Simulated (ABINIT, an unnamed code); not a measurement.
# Do two plane-wave codes agree on BaTiO3 (P4mm)?, part 2 of 2

At matched settings, how closely do two programs agree for BaTiO3 (P4mm)?

ABINIT 10.8.3 and the unnamed code; PBE and many-body steps on it, plane waves. Known limits of the many-body steps: not at the basis limit; no spin-orbit coupling; coarse k mesh.

So far. Step 3 (Screening, 4×4×4 mesh, 140 bands, screening to 141.5 eV): Local fields lower ε∞ by 10 %. On a Γ-centred mesh this coarse the value itself is usually too large, while a short band sum pulls it down. Step 4 (ABINIT, norm-conserving, Godby-Needs plasmon pole): The gap on the mesh goes from 1.85 eV to 3.35 eV, a correction of +1.50 eV.

## 6. ABINIT, norm-conserving, contour deformation

This step: G0W0 on PBE, plane waves, norm-conserving pseudopotentials.

File run.abi:

```
acell 3*1.0 Angstrom
rprim 
  3.990480000000 0.000000000000 0.000000000000
  0.000000000000 3.990480000000 0.000000000000
  0.000000000000 0.000000000000 4.023030000000
ntypat 3
znucl 56 22 8
natom 5
typat 1 2 3 3 3
xred 
  0.000000000000 0.000000000000 0.000000000000
  0.500000000000 0.500000000000 0.522000000000
  0.500000000000 0.500000000000 0.979000000000
  0.500000000000 0.000000000000 0.488000000000
  0.000000000000 0.500000000000 0.488000000000
pp_dirpath "pseudos"
pseudos "Ba.upf, Ti.upf, O.upf"
ecut 38
ngkpt 4 4 4
nshiftk 1
shiftk 0 0 0
kptopt 1
chksymbreak 0
istwfk *1
occopt 1
irdwfk 1
optdriver 4
nband 140
gwcalctyp 2
ecutsigx 38
symsigma 1
nkptgw 2
kptgw 
  0.5000000000 0.5000000000 0.5000000000
  0.0000000000 0.0000000000 0.0000000000
bdgw 
  18 23
  19 23
ecuteps 5.2
irdscr 1
indata_prefix "in"
outdata_prefix "out"
tmpdata_prefix "tmp"
```

On the command line:

```sh
> OMP_NUM_THREADS=1 mpirun -n 4 abinit run.abi > log
```

Numbers of over 12 decimals in the logs are rounded to 6 here.

What it wrote:

```text
.Version 10.8.3 of ABINIT. v10.8.2 released Aug 2026.

 Symmetries : space group P4 m m (# 99); Bravais tP (primitive tetrag.)
[... echo of the input left out ...]
== DATASET  1 ==================================================================
-   mpi_nproc: 4, omp_nthreads: 1 (-1 if OMP is not activated)

--- !DatasetInfo
iteration_state: {dtset: 1, }
dimensions: {natom: 5, nkpt: 18, mband: 140, nsppol: 1, nspinor: 1, nspden: 1, mpw: 4868, }
cutoff_energies: {ecut:  38.0, pawecutdg:  -1.0, }
electrons: {nelect:   4.00000000E+01, charge:   0.00000000E+00, occopt:   1.00000000E+00, tsmear:   1.00000000E-02, }

 SIGMA: Calculation of the GW corrections

 Based on a program developped by R.W. Godby, V. Olevano, G. Onida, and L. Reining.
 Incorporated in ABINIT by V. Olevano, G.-M. Rignanese, and M. Torrent.
.Using double precision arithmetic ; gwpc =  8

[... cell and pseudopotentials left out ...]
--------------------------------------------------------------------------------

 ==== K-mesh for the wavefunctions ====
 Number of points in the irreducible wedge :    18
[... list of points left out ...]
 Together with  8 symmetry operations and time-reversal symmetry
 yields    64 points in the full Brillouin Zone.

 ==== Q-mesh for screening function ====
 Number of points in the irreducible wedge :    18
[... list of points left out ...]
 Together with  8 symmetry operations and time-reversal symmetry
 yields    64 points in the full Brillouin Zone.

 vcoul_init : cutoff-mode = AUXILIARY_FUNCTION
 q-points for optical limit:   1
     1)      0.000010    0.000020    0.000030
 setmesh: FFT mesh size selected  =    45x   45x   45
          total number of points  =        91125

 Number of electrons calculated from density =   40.0000; Expected =   40.0000
[...]
number of omega for Sigma on real axis              0
 max omega for Sigma on real axis  [eV]           0.00
 zcut for avoiding poles [eV]                     0.10

 EPSILON^-1 parameters (SCR file):
 dimension of the eps^-1 matrix on file            251
 dimension of the eps^-1 matrix used               251
 number of plane-waves for wavefunctions          4865
 number of bands                                   140
 number of q-points in IBZ                          18
 number of frequencies                              24
 number of real frequencies                         16
 number of imag frequencies                          8

 matrix elements of self-energy operator (all in [eV])

 Perturbative Calculation

--- !SelfEnergy_ee
iteration_state: {dtset: 1, }
kpoint     : [   0.500,    0.500,    0.500, ]
spin       : 1
KS_gap     :    4.248
QP_gap     :    5.858
Delta_QP_KS:    1.611
data: !SigmaeeData |
     Band     E0 <VxcDFT>   SigX SigC(E0)      Z dSigC/dE  Sig(E)    E-E0       E
       18   6.542 -19.963 -24.993   4.864   0.714  -0.401 -20.082  -0.118   6.423
       18   0.000   0.000   0.000  -0.000   0.000   0.000  -0.000  -0.000  -0.000
       19   6.542 -19.963 -24.993   4.864   0.714  -0.401 -20.082  -0.118   6.423
[...]
--- !SelfEnergy_ee
iteration_state: {dtset: 1, }
kpoint     : [   0.000,    0.000,    0.000, ]
spin       : 1
KS_gap     :    2.222
QP_gap     :    3.777
Delta_QP_KS:    1.555
data: !SigmaeeData |
     Band     E0 <VxcDFT>   SigX SigC(E0)      Z dSigC/dE  Sig(E)    E-E0       E
[...]
23   8.936 -19.060 -12.059  -5.017   0.734  -0.362 -17.604   1.456  10.393
       23   0.000   0.000   0.000   0.000   0.000   0.000   0.000   0.000   0.000

== END DATASET(S) ==============================================================
================================================================================

 -outvars: echo values of variables after computation  --------
           etotal      0.0000000000E+00
            nband         140
             nkpt          18
          spgroup          99
 [... the other variables as echoed above ...]

 Calculation completed.
```

This step gave:

| Property | Result |
| --- | --- |
| G0W0 gap on the points computed | 3.405 eV |
| starting gap on the mesh | 1.851 eV |
| k of the valence top | 0.5, 0.5, 0.5 |
| k of the conduction bottom | 0, 0, 0 |
| Z at the valence top | 0.713 |
| Z at the conduction bottom | 0.738 |
| least direct G0W0 gap on the computed points | 3.776 eV |

Against G0W0 in ABINIT (4×4×4 mesh, 140 bands, screening to 141.5 eV, Godby-Needs plasmon pole), the gap moves by +0.050 eV.

## 7. The unnamed code, norm-conserving, Godby-Needs plasmon pole

This step: unnamed code; G0W0 on PBE, plane waves, norm-conserving pseudopotentials.

Now the one-shot GW correction: screening in the RPA, then the self-energy of the levels asked for.

File input.yaml:

```yaml
crystal:
  lattice:
    - [3.99048, 0.0, 0.0]
    - [0.0, 3.99048, 0.0]
    - [0.0, 0.0, 4.02303]
  atoms:
    - { symbol: Ba, position: [0.0, 0.0, 0.0] }
    - { symbol: Ti, position: [0.5, 0.5, 0.522] }
    - { symbol: O, position: [0.5, 0.5, 0.979] }
    - { symbol: O, position: [0.5, 0.0, 0.488] }
    - { symbol: O, position: [0.0, 0.5, 0.488] }
kpoints:
  mp_grid: { grid: [4, 4, 4] }
hamiltonian:
  xc: pbe
  pseudopotentials: { kind: nc, accuracy: standard }
scf:
  occupations: { method: fixed }
gw:
  n_empty_bands: 120
  ecut_chi: 141.5
  qp_bands: [v2, c2]
  qp_kpoints: [[0.5, 0.5, 0.5], [0.0, 0.0, 0.0]]
  screening: { model: godby_needs }
  pair_densities: pseudo
  plasmon_pole_fit_frequency: 29.3417
basis:
  ecutwfc: 1034.03
```

On the command line:

```sh
> dft run input.yaml --threads 4 --pin off --max-ram 14745MiB --backend cpu --events-out ev --progress --plain --runs-dir out
```

What it wrote:

```text
Warning: basis.ecutwfc = 1034.03 eV is below the records' recommended 1142.878222 eV, and the density's cutoff is lower with it unless basis.ecutrho_ratio is high enough to keep the records' density cutoff: compare with a run at a higher cutoff
Engine: dft, aarch64-unknown-linux-gnu
Pseudopotentials: kind: nc
Pseudopotential: Ba, nc, valence charge 10, recommended cutoff 770 eV (normal), Ba.nc.paw (PseudoDojo's, or run here from an input of PseudoDojo's; its table is named by hamiltonian.pseudopotentials.accuracy)
Pseudopotential: Ti, nc, valence charge 12, recommended cutoff 1142.878222 eV (normal), Ti.nc.paw (PseudoDojo's, or run here from an input of PseudoDojo's; its table is named by hamiltonian.pseudopotentials.accuracy)
Pseudopotential: O, nc, valence charge 6, recommended cutoff 1142.878222 eV (normal), O.nc.paw (PseudoDojo's, or run here from an input of PseudoDojo's; its table is named by hamiltonian.pseudopotentials.accuracy)
Functional definition: PBE
  parameter kappa = 0.804
  parameter beta = 0.066725
  exchange = pbe_x(kappa = kappa, mu = beta*pi^2/3)
  correlation = pbe_c(beta = beta)
Crystal: 5 atoms, lattice volume = 64.062 Å³
Basis set: ecut = 1034.03 eV, 4865 PW (Γ)
Bands: 25, of which v1, the nominal top of the filled ones, is band 20 counted from 1 (19 counted from 0)
Symmetry: 8 space group operations
Space group: P4mm (ITA 99), of the structure as read, at distance tolerance 4.0e-5 Å
k-points: 18 of 64 (time reversal used)
Non-local potential: Ba, projectors of the file, l = 0: 2, l = 1: 2, l = 2: 2, l = 3: 2
Non-local potential: Ti, projectors of the file, l = 0: 2, l = 1: 2, l = 2: 2
Non-local potential: O, projectors of the file, l = 0: 2, l = 1: 2, l = 2: 1
Initial density: superposition of atomic densities (chi_scale 0.1, normalization cell, long waves kept (reshape's long-wave potential 0.00 eV rms))
Initial wavefunctions: pseudopotential atomic-orbital guess
Functional: x = pbe(κ = 0.804, μ = 0.219515), c = pbe(β = 0.066725)
SCF iter   1: F=—  HF=-3736.542647 eV  |F-HF|=—  |Δ(HF+E_count)|=         —  Δρ=5.00e-2  dr2=1.76e0  ethr=3.10e-3  ⟨swp⟩=6.1  Hψ=1899  notcnv=0  defer=37
preconditioner: auto → Resta (q_TF=auto, 2.522 Å⁻¹)  ε∞=5.7  [insulator: Δε(μ)=2.403 eV  Ē_g=11.669 eV  n_scr=18 (ndim 8)  ℏωp=25.4 eV  f_vac=0.000  ε∞_Penn≈5.7]
SCF iter   2: F=—  HF=-3736.162757 eV  |F-HF|=—  |Δ(HF+E_count)|=   3.80e-1  Δρ=2.78e-2  dr2=4.79e-1  ethr=3.10e-3  ⟨swp⟩=3.6  Hψ=713  notcnv=0  defer=40
SCF iter   3: F=—  HF=-3736.093239 eV  |F-HF|=—  |Δ(HF+E_count)|=   6.95e-2  Δρ=1.84e-2  dr2=2.19e-1  ethr=1.20e-3  ⟨swp⟩=2.6  Hψ=789  notcnv=0  defer=43
SCF iter   4: F=—  HF=-3736.059439 eV  |F-HF|=—  |Δ(HF+E_count)|=   3.38e-2  Δρ=4.78e-3  dr2=1.27e-2  ethr=5.47e-4  ⟨swp⟩=3.3  Hψ=748  notcnv=0  defer=47
SCF iter   5: F=—  HF=-3736.061011 eV  |F-HF|=—  |Δ(HF+E_count)|=   1.57e-3  Δρ=1.25e-3  dr2=6.01e-4  ethr=3.16e-5  ⟨swp⟩=3.2  Hψ=922  notcnv=0  defer=50
SCF iter   6: F=—  HF=-3736.061621 eV  |F-HF|=—  |Δ(HF+E_count)|=   6.10e-4  Δρ=5.53e-4  dr2=1.56e-4  ethr=1.50e-6  ⟨swp⟩=2.0  Hψ=767  notcnv=0  defer=50
SCF iter   7: F=—  HF=-3736.061606 eV  |F-HF|=—  |Δ(HF+E_count)|=   1.50e-5  Δρ=1.61e-4  dr2=1.25e-5  ethr=3.90e-7  ⟨swp⟩=2.1  Hψ=684  notcnv=0  defer=48
SCF iter   8: F=—  HF=-3736.061607 eV  |F-HF|=—  |Δ(HF+E_count)|=   1.44e-6  Δρ=4.01e-5  dr2=6.93e-7  ethr=3.14e-8  ⟨swp⟩=2.3  Hψ=767  notcnv=0  defer=39
SCF iter   9: F=-3736.061608 eV  HF=-3736.061608 eV  |F-HF|=1.15e-8  |Δ(HF+E_count)|=   7.29e-7  Δρ=7.37e-6  dr2=3.82e-8  ethr=2.50e-10  ⟨swp⟩=14.6  Hψ=2846  notcnv=0
SCF 1 converged in 9 iterations: F = -3736.061608 eV  dr2 = 3.82e-8
NSCF: frozen V_eff on 18 k-points
G₀W₀ screening: q 1/18
[... further progress lines ...]
SCF converged after 9 iterations
Free energy (F): -3736.061608 eV
Harris-Foulkes:  -3736.061608 eV  (|F-HF|=1.15e-8)
Internal energy: -3736.061608 eV  (E = F + TS)
E sigma→0 (E₀):  -3736.061608 eV
Fermi energy:    10.444293 eV
--- Per-component energies (eV) ---
  E_band       = -137.144378
  E_kinetic    = 1709.395183
  E_local      = -2604.086110  (includes V_loc(G=0)·N_el)
  E_nonlocal   = -78.557794
  E_hartree    = 814.555797
  E_xc         = -761.192103
  E_vxc        = -793.002243  (∫ρ·V_xc dr)
  E_ewald      = -2816.176581
  E_smearing   = -0.000000  (= −TS)
  E_closure    = -0.000000  (closes the sum)
  Σ components = -3736.061608   (vs F -3736.061608, Δ=0.00e0)
--- Band table (eV; the first three rows and the last of 18) ---
  k-point 0: bands = [... 16 lower, 9.2531, 10.0202, 10.0929, 10.0929, 12.3164, 12.6827, 12.6827, 14.5811, ... 1 higher]
  k-point 1: bands = [... 16 lower, 8.8517, 9.1521, 9.9170, 9.9170, 12.3803, 13.4463, 13.4463, 14.5788, ... 1 higher]
  k-point 2: bands = [... 16 lower, 8.5121, 8.5358, 9.7568, 9.7568, 12.4467, 14.1347, 14.1347, 14.5795, ... 1 higher]
  k-point 17: bands = [... 16 lower, 8.0612, 10.2702, 10.2702, 10.4443, 14.7034, 14.7171, 14.7171, 16.9737, ... 1 higher]
--- G₀W₀: ω_p = 29.3417 eV, 64 q-points, 120 empty bands' worth ---
  eigenvalues of the whole cell's RPA ε∞ on this k-mesh (on a slab, of 1 + 4πα/V) = 5.5955, 6.1951, 6.1951; static W/v taken at q = 0 is 0.166795
  GN-PPA: 1122870/3810429 pairs with Re ω̃² < 0 across q-mesh
  bands read: the sum over 140 bands ends inside a degenerate multiplet in 3 slots, whose members it reads at an even weight; the widest, k=1: bands 140 to 141 (counted from 1) at 1/2 each
    ik  band        ε_KS         Σx   Σc(E_QP)       V_xc       Z   E_QP_lin       E_QP  E_QP is
     0    19     10.0929   -24.5681     4.5137   -19.9992  0.7679    10.0376    10.0377  root
     0    20     10.0929   -24.5681     4.5137   -19.9992  0.7679    10.0376    10.0377  root
     0    21     12.3164   -11.3780    -5.9509   -18.7918  0.7779    13.7919    13.7793  root
     0    22     12.6827   -12.0602    -5.5191   -19.0706  0.7772    14.1861    14.1740  root
    17    19     10.2702   -24.9813     4.9939   -19.9198  0.7623    10.2026    10.2026  root
    17    20     10.4443   -25.0377     5.0385   -19.9635  0.7610    10.4085    10.4085  root
    17    21     14.7034   -13.0722    -6.9530   -21.8287  0.7313    16.4869    16.5070  root
    17    22     14.7171   -13.1945    -6.7904   -21.8305  0.7432    16.5622    16.5627  root
```

Run time: 54 s. Hardware: 4 threads; peak memory 1 GiB; 3.4 min of CPU time.

Reading the cycles: dr2 is the Hartree energy of the density residual (eV), the measure of convergence; HF is the Harris–Foulkes estimate of the energy, which meets the free energy F at convergence.

This step gave:

| Item | Value |
| --- | --- |
| G0W0 gap on the points computed | 3.371 eV |
| starting gap on the mesh | 1.872 eV |
| Z at the valence top | 0.7610 |
| Z at the conduction bottom | 0.7779 |
| k of the valence top | -0.5, -0.5, -0.5 |
| k of the conduction bottom | 0, 0, 0 |
| gap by the linearised equation | 3.383 eV |

Against G0W0 in ABINIT (4×4×4 mesh, 140 bands, screening to 141.5 eV, Godby-Needs plasmon pole), the gap moves by +0.016 eV.

## 8. The unnamed code, PAW, contour deformation

This step: G0W0 on PBE, plane waves, PAW.

input.yaml, the sections that differ from step 7:

```yaml
hamiltonian:
  xc: pbe
gw:
  n_empty_bands: 120
  ecut_chi: 141.5
  qp_bands: [v2, c2]
  qp_kpoints: [[0.5, 0.5, 0.5], [0.0, 0.0, 0.0]]
  screening: { model: contour_deformation }
# crystal, kpoints, scf: as in step 7
# basis: removed
```

What it wrote:

```text
[...]
Crystal: 5 atoms, lattice volume = 64.062 Å³
Basis set: ecut = 420 eV, 1245 PW (Γ)
Bands: 25, of which v1, the nominal top of the filled ones, is band 20 counted from 1 (19 counted from 0)
Symmetry: 8 space group operations
[...]
k-points: 18 of 64 (time reversal used)
[...]
SCF iter   1: F=—  HF=-10159.571975 eV  |F-HF|=—  |Δ(HF+E_count)|=         —  Δρ=1.34e-3  dr2=5.61e-4  ethr=1.77e-3  ⟨swp⟩=4.3  Hψ=1902  notcnv=0  defer=32
[...]
SCF iter   7: F=-10159.572460 eV  HF=-10159.572460 eV  |F-HF|=5.47e-9  |Δ(HF+E_count)|=   3.67e-8  Δρ=4.08e-6  dr2=1.06e-8  ethr=2.50e-10  ⟨swp⟩=8.7  Hψ=1850  notcnv=0
SCF 1 converged in 7 iterations: F = -10159.572460 eV  dr2 = 1.06e-8
[...]
NSCF: frozen V_eff on 18 k-points
G₀W₀ screening: q 1/18
[... further progress lines ...]
SCF converged after 7 iterations
Free energy (F): -10159.572460 eV
[...]
Internal energy: -10159.572460 eV  (E = F + TS)
E sigma→0 (E₀):  -10159.572460 eV
Fermi energy:    10.401159 eV
[...]
--- Band table (eV; the first three rows and the last of 18) ---
  k-point 0: bands = [... 16 lower, 9.2045, 9.9824, 10.0558, 10.0558, 12.2569, 12.6243, 12.6243, 14.5043, ... 1 higher]
  k-point 1: bands = [... 16 lower, 8.8021, 9.1070, 9.8808, 9.8808, 12.3201, 13.3861, 13.3861, 14.5019, ... 1 higher]
  k-point 2: bands = [... 16 lower, 8.4624, 8.4875, 9.7218, 9.7218, 12.3859, 14.0720, 14.0720, 14.5024, ... 1 higher]
  k-point 17: bands = [... 16 lower, 8.0166, 10.2263, 10.2263, 10.4012, 14.6387, 14.6512, 14.6512, 16.9142, ... 1 higher]
--- G₀W₀: contour deformation, 6 samples at zero and on the imaginary axis and 2 off it, 64 q-points, 120 empty bands' worth ---
[...]
0    19     10.0558   -25.5905     4.4353   -21.0461  0.7242     9.9466     9.9468  root
     0    20     10.0558   -25.5905     4.4353   -21.0461  0.7242     9.9466     9.9468  root
     0    21     12.2569   -12.5402    -6.2767   -20.2093  0.7360    13.6918    13.6494  root
     0    22     12.6243   -13.2576    -5.8370   -20.4864  0.7342    14.0590    14.0162  root
    17    19     10.2263   -25.8266     4.9268   -20.7574  0.7173    10.0835    10.0839  root
    17    20     10.4012   -25.8870     4.9670   -20.8018  0.7149    10.2826    10.2829  root
    17    21     14.6387   -14.6073    -7.5791   -23.6292  0.6683    16.1742    16.0815  root
    17    22     14.6512   -14.7347    -7.4059   -23.6315  0.6749    16.2375    16.1421  root
```

The job ended after 46 s (4 threads; peak memory 0.58 GiB).

Numbers from this step:

- G0W0 gap on the points computed: 3.367 eV
- starting gap on the mesh: 1.856 eV
- Z at the valence top: 0.7149
- Z at the conduction bottom: 0.7360
- k of the valence top: -0.5, -0.5, -0.5
- k of the conduction bottom: 0, 0, 0
- gap by the linearised equation: 3.409 eV

Against G0W0 in ABINIT (4×4×4 mesh, 140 bands, screening to 141.5 eV, contour deformation), the gap moves by −0.038 eV.

## 9. The unnamed code, norm-conserving, contour deformation

This step: G0W0 on PBE, plane waves, norm-conserving pseudopotentials.

input.yaml, as its differences from that of step 8:

```diff
@@ -15,2 +15,3 @@
   xc: pbe
+  pseudopotentials: { kind: nc, accuracy: standard }
 scf:
@@ -23 +24,4 @@
   screening: { model: contour_deformation }
+  pair_densities: pseudo
+basis:
+  ecutwfc: 1034.03
```

What it wrote:

```text
[...]
Crystal: 5 atoms, lattice volume = 64.062 Å³
Basis set: ecut = 1034.03 eV, 4865 PW (Γ)
Bands: 25, of which v1, the nominal top of the filled ones, is band 20 counted from 1 (19 counted from 0)
Symmetry: 8 space group operations
[...]
k-points: 18 of 64 (time reversal used)
[...]
0    21     12.3164   -11.3780    -6.0046   -18.7918  0.7384    13.7690    13.7256  root
     0    22     12.6827   -12.0602    -5.5990   -19.0706  0.7365    14.1380    14.0940  root
    17    19     10.2702   -24.9813     4.9356   -19.9198  0.7182    10.1440    10.1443  root
    17    20     10.4443   -25.0377     4.9745   -19.9635  0.7158    10.3443    10.3445  root
    17    21     14.7034   -13.0722    -7.2788   -21.8287  0.6708    16.2789    16.1810  root
    17    22     14.7171   -13.1945    -7.1092   -21.8305  0.6777    16.3444    16.2438  root ?
[key lines of the parts left out:]
SCF converged after 9 iterations
Free energy (F): -3736.061608 eV
Fermi energy:    10.444293 eV
```

It took 77 s on 4 threads; peak memory 1 GiB; 4.9 min of CPU time.

Numbers from this step:

```yaml
g0w0_gap_on_the_points_computed: 3.381 eV
starting_gap_on_the_mesh: 1.872 eV
k_of_the_valence_top: -0.5, -0.5, -0.5
k_of_the_conduction_bottom: 0, 0, 0
gap_by_the_linearised_equation: 3.425 eV
```

Against G0W0 in ABINIT (4×4×4 mesh, 140 bands, screening to 141.5 eV, contour deformation), the gap moves by −0.024 eV.

## 10. Side by side

Times are wall times on the hardware named with each run, good to a factor of about two. A run's time includes the screening step that it read.

| run | mesh | bands | screening cutoff (eV) | DFT gap (eV) | gap on the mesh (eV) | direct (eV) | ε∞ used | time |
| --- | --- | --- | --- | --- | --- | --- | --- | --- |
| ABINIT, norm-conserving, Godby-Needs plasmon pole | 4×4×4 | 140 | 141.5 | 1.851 | 3.355 | 3.740 | 5.80 | - |
| ABINIT, norm-conserving, contour deformation | 4×4×4 | 140 | 141.5 | 1.851 | 3.405 | 3.776 | 5.80 | - |
| unnamed code, norm-conserving, Godby-Needs plasmon pole | 4×4×4 | 140 | 141.5 | 1.872 | 3.371 | - | 6.00 | 54 s |
| unnamed code, PAW, contour deformation | 4×4×4 | 140 | 141.5 | 1.856 | 3.367 | - | 6.05 | 46 s |
| unnamed code, norm-conserving, contour deformation | 4×4×4 | 140 | 141.5 | 1.872 | 3.381 | - | 6.00 | 77 s |

## 11. Results

```yaml
abinit_norm_conserving_godby_needs_plasmon_pole: 3.355 eV
abinit_norm_conserving_contour_deformation: 3.405 eV
dft_norm_conserving_godby_needs_plasmon_pole: 3.371 eV
dft_paw_contour_deformation: 3.367 eV
dft_norm_conserving_contour_deformation: 3.381 eV
known_limits: not at the basis limit; no spin-orbit coupling; coarse k mesh
```

What this shows: unnamed code, norm-conserving, Godby-Needs plasmon pole lies +0.016 eV from ABINIT, norm-conserving, Godby-Needs plasmon pole; the starts differ by +0.021 eV and the shifts by −0.005 eV. The unnamed code solves the quasiparticle equation for its root while ABINIT linearises it; linearised, the unnamed code gives 3.383 eV, +0.028 eV from ABINIT. The unnamed code, PAW, contour deformation lies −0.038 eV from ABINIT, norm-conserving, contour deformation; the starts differ by +0.005 eV and the shifts by −0.043 eV. The unnamed code solves the quasiparticle equation for its root while ABINIT linearises it; linearised, the unnamed code gives 3.409 eV, +0.004 eV from ABINIT. The unnamed code, norm-conserving, contour deformation lies −0.024 eV from ABINIT, norm-conserving, contour deformation; the starts differ by +0.021 eV and the shifts by −0.045 eV. The unnamed code solves the quasiparticle equation for its root while ABINIT linearises it; linearised, the unnamed code gives 3.425 eV, +0.020 eV from ABINIT. Rows with PAW differ in potentials and in the treatment of core-valence exchange; only pairs with norm-conserving files and the same frequency model test the programs themselves. The unnamed code builds its density on the GW mesh itself and its time holds the whole chain; ABINIT read a density from a denser mesh. Bands and cutoff are finite, so the gap is not at the basis limit. The miss can reach some tenths of an eV and take either sign; the mesh is an error of its own. In the G0W0 runs levels were corrected at 2 k points alone, so a gap called «on the mesh» is the least over those, and an edge elsewhere would be missed. The 4×4×4 mesh is coarse for this cell (its supercell is 16 Å along the shortest edge). The RPA ε∞ on it, from the PBE start, is 5.60 and 6.20; such meshes misread the long-range screening, most where the gap is narrow. The many-body steps are scalar-relativistic: spin-orbit coupling is not in them.

[Paths, hosts, dates, memory and timing lines, banners, echoed tables and standing remarks are left out of the program output.]

[Logs are printed without paths, hosts, clocks, repeated set-up lines and the standing remarks that a program may print on its own settings, such as how far it seeks lower states.]

[Runs of the session that timed out or met a known fault of the program may be left out.]

[Hosts, paths, dates, database ids (printed as entryN), source tags and the programs' standing remarks are cut or masked in the printed files.]

[G0W0 gaps are taken among the corrected bands and points alone; a level outside them can change the order at an edge.]

[Where the unnamed code stands beside ABINIT at settings called matched, ABINIT's density can come from a denser mesh and the files from another edition; pairs whose starting gaps differed by over 0.03 eV were left out, so agreement reads better than it is.]
